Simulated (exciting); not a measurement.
# MgBr2: the Br K edge from the Bethe–Salpeter equation

Wanted: the near-edge spectrum and the bound core excitons at the Br K edge of MgBr2.

Program: exciting sodium. Level of theory: X-ray absorption, core-level Bethe-Salpeter equation, exchange and statically screened direct term, Tamm-Dancoff, all-electron LAPW+lo LDA. Results are calculated unless marked as measured.

The database entry behind the starting cell has ideal inner coordinates that were not refined, so it need not match the best structure at ambient conditions.

## (1) The structure

The structure is trigonal, space group P-3m1 (No. 164). Conventional cell: a = 3.810 Å, b = 3.810 Å, c = 6.260 Å, α = 90.00°, β = 90.00°, γ = 120.00°. Nearest to Br lie 3 Mg at 2.70 Å. Nearest to Mg lie 6 Br at 2.70 Å. Farther neighbours and most contacts between anions are not listed.

As a file:

```cif
data_structure
_symmetry_space_group_name_H-M 'P-3m1'
_symmetry_Int_Tables_number 164
_cell_length_a 3.8100
_cell_length_b 3.8100
_cell_length_c 6.2600
_cell_angle_alpha 90.000
_cell_angle_beta 90.000
_cell_angle_gamma 120.000
_cell_volume 78.70
loop_
_atom_site_label
_atom_site_type_symbol
_atom_site_symmetry_multiplicity
_atom_site_Wyckoff_symbol
_atom_site_fract_x
_atom_site_fract_y
_atom_site_fract_z
_atom_site_occupancy
Br1 Br 2 d 0.66667 0.33333 0.75000 1
Mg1 Mg 1 a 0.00000 0.00000 0.00000 1
```

Differences between curves are given as r.m.s. difference over r.m.s. height.

## (2) Ground state

The species files are the program's own, with muffin-tin radii set in the input.

input.xml reads:

```
<input>
  <title>MgBr2</title>
  <structure speciespath="." autormt="false" epslat="1.0e-5">
    <crystal>
      <basevect>7.1998565335 0.0000000000 0.0000000000</basevect>
      <basevect>-3.5999282668 6.2352586616 0.0000000000</basevect>
      <basevect>0.0000000000 0.0000000000 11.8296855380</basevect>
    </crystal>
    <species speciesfile="Br.xml" rmt="2.300">
      <atom coord="0.6666666667 0.3333333333 0.7500000000"/>
      <atom coord="0.3333333333 0.6666666667 0.2500000000"/>
    </species>
    <species speciesfile="Mg.xml" rmt="2.300">
      <atom coord="0.0000000000 0.0000000000 0.0000000000"/>
    </species>
  </structure>
  <groundstate do="fromscratch" xctype="LDA_PW" ngridk="5 5 2" rgkmax="7" gmaxvr="14" nempty="8" swidth="0.001" maxscl="100" epsengy="1e-5"/>
</input>
```

Launch:

```bash
$ OMP_NUM_THREADS=1 mpirun -n 4 exciting
```

The log of the run:

```text
EXCITING SODIUM started
********************************************************************************
* Ground-state run starting from atomic densities                              *
********************************************************************************
+ Starting initialization                                                      +
 Lattice vectors (cartesian) :
      7.1998565335      0.0000000000      0.0000000000
     -3.5999282668      6.2352586616      0.0000000000
      0.0000000000      0.0000000000     11.8296855380
 Reciprocal lattice vectors (cartesian) :
      0.8726820150      0.5038431963     -0.0000000000
      0.0000000000      1.0076863925      0.0000000000
      0.0000000000     -0.0000000000      0.5311371369
 Unit cell volume                           :     531.0696920928
 Brillouin zone volume                      :       0.4670765761
 Species :    1 (Br)
     parameters loaded from                 :    Br.xml
     name                                   :    bromine
     nuclear charge                         :     -35.00000000
     electronic charge                      :      35.00000000
     atomic mass                            :  145656.08150000
     muffin-tin radius                      :       2.30000000
     # of radial points in muffin-tin       :     350
     atomic positions (lattice) :
       1 :   0.66666667  0.33333333  0.75000000
       2 :   0.33333333  0.66666667  0.25000000
 Species :    2 (Mg)
     parameters loaded from                 :    Mg.xml
     name                                   :    magnesium
     nuclear charge                         :     -12.00000000
     electronic charge                      :      12.00000000
     atomic mass                            :   44305.30463000
     muffin-tin radius                      :       2.30000000
     # of radial points in muffin-tin       :     300
     atomic positions (lattice) :
       1 :   0.00000000  0.00000000  0.00000000
 Total number of atoms per unit cell        :       3
 Spin treatment                             :    spin-unpolarised
 Number of Bravais lattice symmetries       :      24
 Number of crystal symmetries               :      12
 k-point grid                               :       5    5    2
 Total number of k-points                   :      10
 k-point set is reduced with crystal symmetries
 R^MT_min * |G+k|_max (rgkmax)              :       7.00000000
 Species with R^MT_min                      :       1 (Br)
 Maximum |G+k| for APW functions            :       3.04347826
 Maximum |G| for potential and density      :      14.00000000
 G-vector grid sizes                        :      36    36    54
 Total number of G-vectors                  :   24575
 Maximum angular momentum used for
     APW functions                          :       8
     computing H and O matrix elements      :       8
     potential and density                  :       8
     inner part of muffin-tin               :       2
 Total nuclear charge                       :     -82.00000000
 Total electronic charge                    :      82.00000000
 Total core charge                          :      38.00000000
 Total valence charge                       :      44.00000000
 Number of empty states                     :       8
 Total number of valence states             :      31
 Maximum Hamiltonian size                   :     302
 Maximum number of plane-waves              :     264
 Total number of local-orbitals             :      38
 Exchange-correlation type                  :       3
     Perdew-Wang, Phys. Rev. B 45, 13244 (1992)
 Smearing scheme                            :    Gaussian
 Smearing width                             :       0.00100000
 Using multisecant Broyden potential mixing
+ Ending initialization                                                        +
********************************************************************************
* Groundstate module started                                                   *
********************************************************************************
 Output level for this task is set to normal
+ Self-consistent loop started                                                 +
 Density and potential initialised from atomic data
+ SCF iteration number :    1                                                  +
 Total energy                               :     -5409.57650005
 _______________________________________________________________
 Fermi energy                               :         0.09139200
 Kinetic energy                             :      5534.16200262
 Coulomb energy                             :    -10750.07722760
 Exchange energy                            :      -186.39500847
 Correlation energy                         :        -7.26626660
 DOS at Fermi energy (states/Ha/cell)       :         0.00000000
 Electron charges :
     core                                   :        38.00000000
     core leakage                           :         0.00009603
     valence                                :        44.00000000
     interstitial                           :         4.86767942
     charge in muffin-tin spheres :
                  atom     1    Br          :        33.33753848
                  atom     2    Br          :        33.33753848
                  atom     3    Mg          :        10.45724362
     total charge in muffin-tins            :        77.13232058
     total charge                           :        82.00000000
 Estimated fundamental gap                  :         0.15831339
        valence-band maximum at    1      0.0000  0.0000  0.0000
     conduction-band minimum at    1      0.0000  0.0000  0.0000
[... further iterations ...]
| Convergence targets achieved. Performing final SCF iteration                 +
 Total energy                               :     -5406.44644856
 _______________________________________________________________
 Fermi energy                               :         0.09909890
 Kinetic energy                             :      5536.32709550
 Coulomb energy                             :    -10749.20176107
 Exchange energy                            :      -186.30941117
 Correlation energy                         :        -7.26237182
 DOS at Fermi energy (states/Ha/cell)       :         0.00000000
 Electron charges :
     core                                   :        38.00000000
     core leakage                           :         0.00009650
     valence                                :        44.00000000
     interstitial                           :         5.01191786
     charge in muffin-tin spheres :
                  atom     1    Br          :        33.23268590
                  atom     2    Br          :        33.23268590
                  atom     3    Mg          :        10.52271033
     total charge in muffin-tins            :        76.98808214
     total charge                           :        82.00000000
 Estimated fundamental gap                  :         0.14454348
        valence-band maximum at    1      0.0000  0.0000  0.0000
     conduction-band minimum at    1      0.0000  0.0000  0.0000
+ Self-consistent loop stopped                                                 +
 STATE.OUT is written
********************************************************************************
* Groundstate module stopped                                                   *
********************************************************************************
 Total time spent (seconds)                 :        18.69
- CAUTION! Warnings have been written in file WARNING.OUT !                    -
| EXCITING SODIUM stopped                                                      =
```

Elapsed: 20 s, on 4 MPI ranks of Arm Neoverse V1, shared host.

The warnings file holds hints only, no warning.

The mesh shows a gap of 3.93 eV. Core levels (Dirac, from the valence top):

```tsv
atom	level	energy (eV)
Br	2s1/2	-1722.0
Br	2p1/2	-1551.4
Br	2p3/2	-1504.0
Br	3s1/2	-229.3
Br	3p1/2	-170.0
Br	3p3/2	-163.2
Mg	1s1/2	-1247.8
```

## (3) A richer basis for the empty states

Each species file gets more local orbitals, built from u and its energy derivative at 0.15 Ha and u at 0.9 Ha.

input.xml is that of step 2.

SPECIES.xml, added lines reads:

```
<lo l="L">  <!-- L = 0, 1, 2 -->
  <wf matchingOrder="0" trialEnergy="0.1500" searchE="false"/>
  <wf matchingOrder="1" trialEnergy="0.1500" searchE="false"/>
  <wf matchingOrder="0" trialEnergy="0.9000" searchE="false"/>
</lo>
```

Launch:

```bash
$ OMP_NUM_THREADS=1 mpirun -n 4 exciting
```

The log of the run:

```text
EXCITING SODIUM started
********************************************************************************
* Ground-state run starting from atomic densities                              *
********************************************************************************
+ Starting initialization                                                      +
[... lattice and species ...]
 Spin treatment                             :    spin-unpolarised
 Number of Bravais lattice symmetries       :      24
[...]
+ Self-consistent loop stopped                                                 +
 STATE.OUT is written
********************************************************************************
* Groundstate module stopped                                                   *
********************************************************************************
 Total time spent (seconds)                 :        18.00
- CAUTION! Warnings have been written in file WARNING.OUT !                    -
| EXCITING SODIUM stopped                                                      =
[key lines of the parts left out:]
Total energy                               :     -5406.44705360
Fermi energy                               :         0.09940578
```

Run time: 20 s. Hardware: 4 MPI ranks.

Against the first ground state the total energy moves by -5 meV an atom and the gap by 0.00 eV.

(Continued in part 2 of 3.)

[Banner, clock and machine lines of the logs are left out without a mark of their own.]

[Logs are printed without paths, hosts, clocks, repeated set-up lines and the standing remarks that a program may print on its own settings, such as how far it seeks lower states.]

[Hosts, paths, dates, database ids (printed as entryN), source tags and the programs' standing remarks are cut or masked in the printed files.]
